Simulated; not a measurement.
The system is CdAg (Pm-3m), space group Pm-3m.

Symmetry: Pm-3m, No. 221, cubic system. Conventional cell: a = 3.343 Å, b = 3.343 Å, c = 3.343 Å, α = 90.00°, β = 90.00°, γ = 90.00°. Nearest to Cd lie 8 Ag at 2.89 Å. Nearest to Ag lie 8 Cd at 2.89 Å. Farther neighbours are not listed.

```xyz
2
Lattice="3.3428 0.0000 0.0000 0.0000 3.3428 0.0000 0.0000 0.0000 3.3428" Properties=species:S:1:pos:R:3 pbc="T T T"
Cd    1.6714    1.6714    1.6714
Ag    0.0000    0.0000    0.0000
```

Computed with an electronic-structure code: DFT PBEsol, scalar-relativistic, plane waves, PAW; PAW set soft_1. Settings: cutoff 420 eV, 12×12×12 k-mesh, 4×4×4 q-mesh, Methfessel-Paxton occupations, smearing width 0.2 eV, volume 1.03 of the rest volume, PAW set soft 1. With no gap, or one that is small against the smearing, the frequencies hang on the k mesh and the smearing, most of all near Kohn anomalies. The phonon runs are without spin polarisation, although the cell has an odd electron count. The PAW files were made for PBE and serve the other functionals too.

Patterns of degenerate modes are one choice out of their space.

Question: What does the calculation give for the vibrational modes at Γ?

2 atoms give 6 modes, of which three are translations at zero and 3 are optical. In the optical mode the centre of mass rests, so Ag takes the share M(Cd)/(M(Ag) + M(Cd)) = 51 % of the kinetic energy. The highest mode in this list at Γ, 125.3 cm⁻¹, has its largest share on Ag (51 % of the kinetic energy).

The modes at Γ (shares of kinetic energy by element, %):

| mode | frequency (cm⁻¹) | symmetry | Cd % | Ag % |
| --- | --- | --- | --- | --- |
| 1 | 0.0 | acoustic | 51 | 49 |
| 2 | 0.0 | acoustic | 51 | 49 |
| 3 | 0.0 | acoustic | 51 | 49 |
| 4 | 125.3 | T1u | 49 | 51 |
| 5 | 125.3 | T1u | 49 | 51 |
| 6 | 125.3 | T1u | 49 | 51 |

Displacements in mode 6 (125.3 cm⁻¹), the largest set to 1:
```
Cd1  0.00 -0.02 -0.96
Ag2  0.00  0.02  1.00
```

Cost of the run (DFPT phonons, PBEsol, CdAg, 2 atoms, k-mesh 12×12×12, cutoff 420 eV, q-mesh 4×4×4): 3.7 min of wall time on 4 threads of Intel Xeon Platinum 8488C (Sapphire Rapids), shared host.

[Logs are printed without paths, hosts, clocks, repeated set-up lines and the standing remarks that a program may print on its own settings, such as how far it seeks lower states.]

[Hosts, paths, dates, database ids (printed as entryN), source tags and the programs' standing remarks are cut or masked in the printed files.]
